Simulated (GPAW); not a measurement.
# AgI: converging an optical spectrum

Numerical settings are varied one series at a time, to find where the response of AgI stops changing and what that costs.

Calculated with GPAW 26.7.0; DFT, PBE, plane-wave PAW (GPAW data sets), scalar-relativistic, RPA, optical limit.

The database entry behind the starting cell differs from later determinations by our own check (about 0.3 % short), so it need not match the best structure at ambient conditions.

## Step 1: The structure

Symmetry: F-43m, No. 216, cubic system. Conventional cell: a = 6.473 Å, b = 6.473 Å, c = 6.473 Å, α = 90.00°, β = 90.00°, γ = 90.00°. Nearest to I lie 4 Ag at 2.80 Å. Ag has 4 I at 2.80 Å nearest. Farther neighbours and most contacts between anions are not listed.

## Step 2: Ground state

First the ground state: is it a metal or has it a gap?

gs.py reads:

```python
from ase import Atoms
from ase.dft.bandgap import bandgap
from gpaw import GPAW, PW, FermiDirac

atoms = Atoms(['I', 'Ag'],
              cell=[[0.000000000000, 3.236500000000, 3.236500000000],
                    [3.236500000000, 0.000000000000, 3.236500000000],
                    [3.236500000000, 3.236500000000, 0.000000000000]],
              scaled_positions=[[0.750000000000, 0.750000000000, 0.750000000000],
                                [0.000000000000, 0.000000000000, 0.000000000000]],
              pbc=[True, True, True])
atoms.calc = GPAW(mode=PW(500), xc='PBE', kpts={'size': (6, 6, 6), 'gamma': True},
                  occupations=FermiDirac(0.05), maxiter=150, txt='gs.txt')
print('energy (eV)', atoms.get_potential_energy())
print('Fermi level (eV)', atoms.calc.get_fermi_level())
print('valence electrons', atoms.calc.get_number_of_electrons())
print('gap (eV)', bandgap(atoms.calc, output=None)[0])
print('direct gap (eV)', bandgap(atoms.calc, direct=True, output=None)[0])
atoms.calc.write('gs.gpw')
```

On the command line:

```
$ OMP_NUM_THREADS=1 python gs.py
```

Numbers of over 12 decimals in the logs are rounded to 6 here.

The log of the run:

```text
__  _  _
 | _ |_)|_||  |
 |__||  | ||/\| - 26.7.0

Versions:
  Python: 3.12.14
  ASE:    3.29.0
  Numpy:  2.5.5
  Scipy:  1.18.1
  Libxc:  7.0.0

Input parameters:
  mode=PW(ecut=500.0),
  kpts=MonkhorstPack(size=(6, 6, 6), gamma=True),
  maxiter=150,
  occupations=Occupations(name='fermi-dirac', width=0.05, fixmagmom=False),
  xc=XC(name='PBE')

Diagonalizing LCAO Hamiltonian
Converting LCAO to pw mode

[...]
|          4 |        -1.122 |     2.000 |
|          5 |        -1.122 |     2.000 |
[...]
|         14 |         8.895 |     0.000 |
|         15 |         8.895 |     0.000 |

Gap: 1.337 eV
Transition (v -> c):
  (s=0, k=0, n=11, [0.00, 0.00, 0.00]) -> (s=0, k=0, n=12, [0.00, 0.00, 0.00])
No difference between direct/indirect transitions

--- standard output ---
energy (eV) -4.847518
Fermi level (eV) 3.855531
valence electrons 24.0
gap (eV) 1.337191
direct gap (eV) 1.337191
[key lines of the parts left out:]
Converged in 8 steps
Free energy:      -4.847518
dipole moment: (-15.058898, -15.058898, -15.058898)  # |e|*Ang
```

Wall time 6.2 s (1 thread of Arm Neoverse V2, shared host); peak memory 0.15 GiB.

There is a gap, 1.34 eV on this mesh (points off the mesh can give less), so no carriers' term is needed.

## Step 3: Bands for the response

The response needs many more empty bands than the density does.

nscf.py reads:

```python
from ase.dft.bandgap import bandgap
from gpaw import GPAW, FermiDirac

calc = GPAW('gs.gpw').fixed_density(kpts={'size': (9, 9, 9), 'gamma': True}, nbands=71, convergence={'bands': 65},
                                    occupations=FermiDirac(0.001), txt='nscf.txt')
print('gap (eV)', bandgap(calc, output=None)[0])
print('direct gap (eV)', bandgap(calc, direct=True, output=None)[0])
print('top band over the Fermi level (eV)', min(calc.get_eigenvalues(kpt=k)[64] for k in range(len(calc.get_ibz_k_points()))) - calc.get_fermi_level())
calc.write('full.gpw', mode='all')
```

On the command line:

```
$ OMP_NUM_THREADS=1 python nscf.py
```

The log of the run:

```text
Diagonalizing LCAO Hamiltonian
Converting LCAO to pw mode
convergence criteria:
- Maximum integral of absolute [eigenst]ate change: 4e-08 eV^2 / valence electron
maximum number of iterations: 150

SCF iterations
|iter     |      energy | eigst |  dens |
|iter:   1||             | +3.87 |       |
|iter:   2||             | +2.60 |       |
|iter:   3||             | +1.41 |       |
[...]
|iter:  18||             | -6.88 |       |
|iter:  19||             | -7.13 |       |
|iter:  20||             | -7.47c|       |
SCF steps: 20
  __  _  _
 | _ |_)|_||  |
 |__||  | ||/\| - 26.7.0

Versions:
  Python: 3.12.14
  ASE:    3.29.0
  Numpy:  2.5.5
  Scipy:  1.18.1
  Libxc:  7.0.0

Input parameters:
  mode=PW(ecut=500.0),
  convergence={'bands': 65},
  gpts=array([24, 24, 24]),
  kpts=MonkhorstPack(size=(9, 9, 9), gamma=True),
  maxiter=150,
  nbands=71,
  occupations=Occupations(name='fermi-dirac', width=0.001, fixmagmom=False),
  parallel={},
  xc=XC(name='PBE')

--- standard output ---
gap (eV) 1.337191
direct gap (eV) 1.337191
top band over the Fermi level (eV) 40.981790
```

The job ended after 2 min (1 thread; peak memory 0.23 GiB).

## Step 4: Dielectric function, RPA

Local fields let the induced charge screen the field inside the cell, which as a rule lowers ε, most along directions where the density is uneven.

df.py reads:

```python
from gpaw.response.df import DielectricFunction

df = DielectricFunction('full.gpw', frequencies={'type': 'nonlinear', 'domega0': 0.03, 'omega2': 8},
                        ecut=60,
                        eta=0.15,
                        nbands=65,
                        txt='df.txt')
for direction in ['x']:
    df.get_dielectric_function(xc='RPA', direction=direction, filename=f'df_{direction}.csv')
```

On the command line:

```
$ OMP_NUM_THREADS=1 python df.py
```

The log of the run:

```text
Using integrator: PointIntegrator
NonLinearFrequencyDescriptor(from 0.000 to 101.651 eV, 542 points)
Nonperiodic BCs:  [False False False]
Using integrator: PointIntegrator
NonLinearFrequencyDescriptor(from 0.000 to 101.651 eV, 542 points)
Nonperiodic BCs:  [False False False]

Calculating chi0 body with:
    Ground state adapter containing:
    Number of spins: 1
    Number of kpoints: 729
    Number of irreducible kpoints: 35
    Number of completely occupied states: 12
    Number of partially occupied states: 12

    Linear response parametrization:
    q_c: [0.0, 0.0, 0.0]
[...]
Calculating chi0 optical extensions with:
    Ground state adapter containing:
    Number of spins: 1
    Number of kpoints: 729
    Number of irreducible kpoints: 35
    Number of completely occupied states: 12
    Number of partially occupied states: 12

    Linear response parametrization:
    Number of frequency points: 542
    Planewave cutoff: 60.0
    Number of bands: 65
    Number of planewaves: 65
    Broadening (eta): 0.15
Integrating chi0 head and wings.

Symmetries of q_c:
    Direct symmetries (Uq -> q): 24
    Indirect symmetries (TUq -> q): 24
In total 48 allowed symmetries.

35 groups of equivalent kpoints. 95.198903% reduction.

Integral kind: spectral function wings
```

Run time: 13 s. Hardware: 1 thread; peak memory 0.34 GiB.

The Im ε, E ∥ x has structure finer than the step of the table below, so its rows give means over 0.5 eV, whole bins alone (the curve runs from 0 to 15.0 eV). Peaks (eV: height): 3.85: 4.16, 5.51: 6.31, 6.93: 5.30.

Values under the direct gap are tails of Lorentzian lines. Table of Im ε, E ∥ x by photon energy; means over each step:

photon energy (eV), Im ε, E ∥ x and a bar:
```
      0.5       0.05 
      1.0       0.24 #
      1.5       0.62 ###
      2.0       1.30 #######
      2.5       1.44 ########
      3.0       2.20 ############
      3.5       2.93 ################
      4.0       3.74 ####################
      4.5       3.02 ################
      5.0       3.71 ####################
      5.5       5.59 ##############################
      6.0       4.56 ########################
      6.5       4.56 ########################
      7.0       4.89 ##########################
      7.5       4.06 ######################
      8.0       4.09 ######################
      8.5       3.15 #################
      9.0       2.10 ###########
      9.5       2.11 ###########
     10.0       1.87 ##########
     10.5       1.80 #########
     11.0       1.48 ########
     11.5       1.16 ######
     12.0       1.03 #####
     12.5       0.86 ####
     13.0       0.78 ####
     13.5       0.76 ####
     14.0       0.72 ####
     14.5       0.72 ####
```

## Step 5: K-mesh of the sum at mesh points

A plain sum over mesh points converges slowly, because sharp features of the joint density of states are sampled at few places.

Edit df.py of step 4 so:

```diff
@@ -5,3 +5,3 @@
                         eta=0.15,
-                        nbands=65,
+                        nbands=46,
                         txt='df.txt')
```

Each run of this series follows a band step on its own mesh, and only the first axis is run.

```
k-mesh of the sum at mesh points  electronic dielectric constant ε∞, mean over x, y and z (by symmetry where fewer were run)  against the last (%)  curve against the last (%)     time  memory (GiB)
                           4×4×4                                                                                       6.696                +32.63                        42.2     19 s          0.32
                           5×5×5                                                                                       5.737                +13.64                        26.2     21 s          0.32
                           7×7×7                                                                                       5.165                 +2.30                        12.5     39 s          0.33
                           9×9×9                                                                                       5.048                 +0.00                         0.0  2.2 min          0.34
```

The curve's departure is the area between Im ε of a run and of the last, over the area under the last, as far as both reach. Times are for 1 thread of Arm Neoverse V2, shared host, the bands' step included.

The Im ε has structure finer than the step of the table below, so its rows give means over 0.5 eV, whole bins alone (the curve runs from 0 to 15.0 eV). Peaks (eV: height): 4×4×4 1.35: 7.03, 2.98: 9.28, 3.47: 4.75, 4.56: 5.55, 5.17: 10.6, 6.66: 6.85; 7×7×7 1.35: 1.43, 2.24: 2.63, 3.85: 4.28, 4.29: 4.19, 5.27: 6.82, 7.04: 5.37; 9×9×9 3.85: 4.16, 5.51: 6.31, 6.93: 5.30.

The runs together. Table of Im ε by photon energy; means over each step:

```
photon energy (eV)  4×4×4   7×7×7   9×9×9
               0.5  0.223  0.0687  0.0526
               1.0   1.71   0.392   0.239
               1.5   3.85   0.885   0.625
               2.0  0.692    1.29    1.30
               2.5   1.26    1.48    1.44
               3.0   6.11    2.46    2.20
               3.5   3.59    2.69    2.93
               4.0   1.65    3.66    3.74
               4.5   4.35    3.21    3.02
               5.0   6.61    3.74    3.71
               5.5   5.50    5.29    5.59
               6.0   2.58    4.55    4.56
               6.5   4.92    4.84    4.56
               7.0   5.00    4.80    4.89
               7.5   3.05    4.20    4.06
               8.0   3.39    3.99    4.09
               8.5   2.93    2.82    3.15
               9.0   3.07    2.26    2.10
               9.5   2.52    2.30    2.11
              10.0   2.28    1.81    1.87
              10.5   1.72    1.74    1.80
              11.0   1.32    1.48    1.48
              11.5   1.30    1.19    1.16
              12.0  0.793    1.07    1.03
              12.5  0.769   0.846   0.858
              13.0  0.578   0.734   0.784
              13.5  0.816   0.766   0.760
              14.0  0.854   0.729   0.718
              14.5  0.812   0.699   0.722
```

The last two runs still differ by 2.3 %, so the k-mesh of the sum at mesh points isn't converged to 1 % within this series. The curve still moves by 12 % between the last two runs.

## Step 6: Number of bands

Each empty band adds transitions at higher energy and a little to the static response.

Edit df.py of step 5 so:

```diff
@@ -5,3 +5,3 @@
                         eta=0.15,
-                        nbands=46,
+                        nbands=16,
                         txt='df.txt')
```

The other runs of the series differ from it in this setting alone.

```
number of bands  electronic dielectric constant ε∞, mean over x, y and z (by symmetry where fewer were run)  against the last (%)     time  memory (GiB)
       16 bands                                                                                       4.808                 -4.76  2.1 min          0.31
       20 bands                                                                                       4.936                 -2.22  2.1 min          0.32
       28 bands                                                                                       4.998                 -1.00  2.1 min          0.32
       44 bands                                                                                       5.036                 -0.25  2.2 min          0.33
       65 bands                                                                                       5.048                 +0.00  2.2 min          0.34
```

Times are for 1 thread of Arm Neoverse V2, shared host, the bands' step included.

The runs together. The Im ε by photon energy; read off at these points:

```
photon energy (eV)  16 bands  28 bands  65 bands
              0.00         0         0         0
              0.09   0.00791   0.00797   0.00801
              0.18    0.0161    0.0162    0.0163
              0.27    0.0247    0.0249    0.0251
              0.37    0.0341    0.0344    0.0346
              0.46    0.0447    0.0451    0.0453
              0.56    0.0570    0.0574    0.0577
              0.65    0.0718    0.0724    0.0727
              0.75    0.0908    0.0915    0.0919
              0.85     0.117     0.118     0.118
              0.94     0.155     0.157     0.157
              1.04     0.220     0.222     0.223
              1.14     0.345     0.347     0.348
              1.25     0.583     0.587     0.589
              1.35     0.772     0.777     0.779
              1.45     0.612     0.616     0.618
              1.56     0.496     0.500     0.502
              1.66     0.549     0.554     0.556
              1.77     0.804     0.811     0.815
              1.91      1.58      1.60      1.60
              1.95      1.70      1.71      1.72
              2.02      1.55      1.56      1.57
              2.13      1.15      1.16      1.16
              2.24      1.18      1.19      1.20
              2.36      1.26      1.28      1.28
              2.47      1.40      1.41      1.42
              2.59      1.55      1.57      1.57
              2.70      1.54      1.56      1.57
              2.82      1.87      1.89      1.90
              2.94      1.84      1.86      1.87
              3.06      2.14      2.17      2.18
              3.18      2.76      2.79      2.81
              3.30      3.18      3.21      3.24
              3.43      2.80      2.84      2.86
              3.55      2.43      2.47      2.49
              3.68      2.97      3.02      3.05
              3.81      4.02      4.08      4.11
              3.85      4.07      4.13      4.16
              3.94      3.98      4.03      4.06
              4.07      3.59      3.64      3.66
```

From 44 bands on, the result stays within 1 % of the last run, at 97 % of its time.

## Step 7: Local-field cutoff

This series holds local fields. The dielectric matrix grows with this cutoff, and its cost grows faster.

df.py reads:

```python
from gpaw.response.df import DielectricFunction

df = DielectricFunction('full.gpw', frequencies={'type': 'nonlinear', 'domega0': 0.03, 'omega2': 8},
                        ecut=10,
                        eta=0.15,
                        nbands=65,
                        txt='df.txt')
for direction in ['x']:
    df.get_dielectric_function(xc='RPA', direction=direction, filename=f'df_{direction}.csv')
```

The other runs of the series differ from it in this setting alone.

```
local-field cutoff  electronic dielectric constant ε∞, mean over x, y and z (by symmetry where fewer were run)  against the last (%)  main peak (eV)  curve against the last (%)     time  memory (GiB)
             10 eV                                                                                       5.645                +12.54            6.66                        21.0  2.2 min          0.24
             20 eV                                                                                        5.08                 +1.26            5.50                         3.4  2.2 min          0.24
             40 eV                                                                                        5.06                 +0.88            5.51                         1.4  2.2 min           0.3
             60 eV                                                                                       5.048                 +0.64            5.51                         0.8  2.2 min          0.34
            100 eV                                                                                       5.024                 +0.16            5.51                         0.3  2.3 min          0.93
            150 eV                                                                                       5.016                 +0.00            5.51                         0.0  2.6 min           2.2
```

Times are for 1 thread of Arm Neoverse V2, shared host, the bands' step included.

The Im ε has structure finer than the step of the table below, so its rows give means over 0.5 eV, whole bins alone (the curve runs from 0 to 15.0 eV). Peaks (eV: height): 10 eV 3.85: 4.31, 5.47: 8.16, 6.66: 8.31; 60 eV 3.85: 4.16, 5.51: 6.31, 6.93: 5.30; 150 eV 3.85: 4.08, 5.51: 6.28, 6.93: 5.30.

The runs together. Table of Im ε by photon energy; means over each step:

```
photon energy (eV)   10 eV   60 eV  150 eV
               0.5  0.0544  0.0526  0.0520
               1.0   0.240   0.239   0.237
               1.5   0.622   0.625   0.618
               2.0    1.29    1.30    1.28
               2.5    1.45    1.44    1.41
               3.0    2.26    2.20    2.16
               3.5    3.04    2.93    2.87
               4.0    3.83    3.74    3.68
               4.5    3.27    3.02    2.99
               5.0    4.41    3.71    3.67
               5.5    7.19    5.59    5.56
               6.0    6.19    4.56    4.55
               6.5    7.38    4.56    4.53
               7.0    7.13    4.89    4.89
               7.5    5.68    4.06    4.05
               8.0    4.62    4.09    4.06
               8.5    3.10    3.15    3.17
               9.0    2.25    2.10    2.11
               9.5    2.51    2.11    2.11
              10.0    1.99    1.87    1.89
              10.5    1.88    1.80    1.81
              11.0    1.39    1.48    1.48
              11.5    1.11    1.16    1.16
              12.0    1.03    1.03    1.03
              12.5   0.913   0.858   0.865
              13.0   0.833   0.784   0.784
              13.5   0.833   0.760   0.757
              14.0   0.847   0.718   0.715
              14.5   0.948   0.722   0.719
```

From 40 eV on, the result stays within 1 % of the last run, at 85 % of its time. The whole curve is within 5 % from 20 eV on. The first run holds no local fields at all, since the cutoff lies under the shortest reciprocal vector.

## Step 8: Results

- k-mesh of the sum at mesh points: not converged (5.048, 2.2 min)
- number of bands: 44 bands (5.036, 2.2 min)
- local-field cutoff: 40 eV (5.060, 2.2 min)

Settings that hold the static response within 1 %: local-field cutoff: 40 eV; number of bands: 44 bands. Not converged here: k-mesh of the sum at mesh points. The static response is most sensitive to the k-mesh of the sum at mesh points, where the cheapest run is off by 32.6 %. For the whole curve within 5 %: local-field cutoff: 20 eV. Converging each setting alone doesn't prove that they hold together. Convergence concerns the numerics only. Excitons and phonon-assisted transitions are missing; PBE gaps are as a rule too small, which pulls the onset down and ε∞ up. Spin-orbit coupling is left out although heavy atoms are present. The sum runs over mesh points, so small or evenly spaced maxima can still be ripples of the mesh. In this version of GPAW the matrix elements of the optical limit are incomplete, which can lower ε − 1 by up to a tenth where first-row anions or d states rule, and shift it by more in d metals.

[Machine, clock and banner lines and Python warnings are left out of the logs.]

[Logs are printed without paths, hosts, clocks, repeated set-up lines and the standing remarks that a program may print on its own settings, such as how far it seeks lower states.]

[Hosts, paths, dates, database ids (printed as entryN), source tags and the programs' standing remarks are cut or masked in the printed files.]
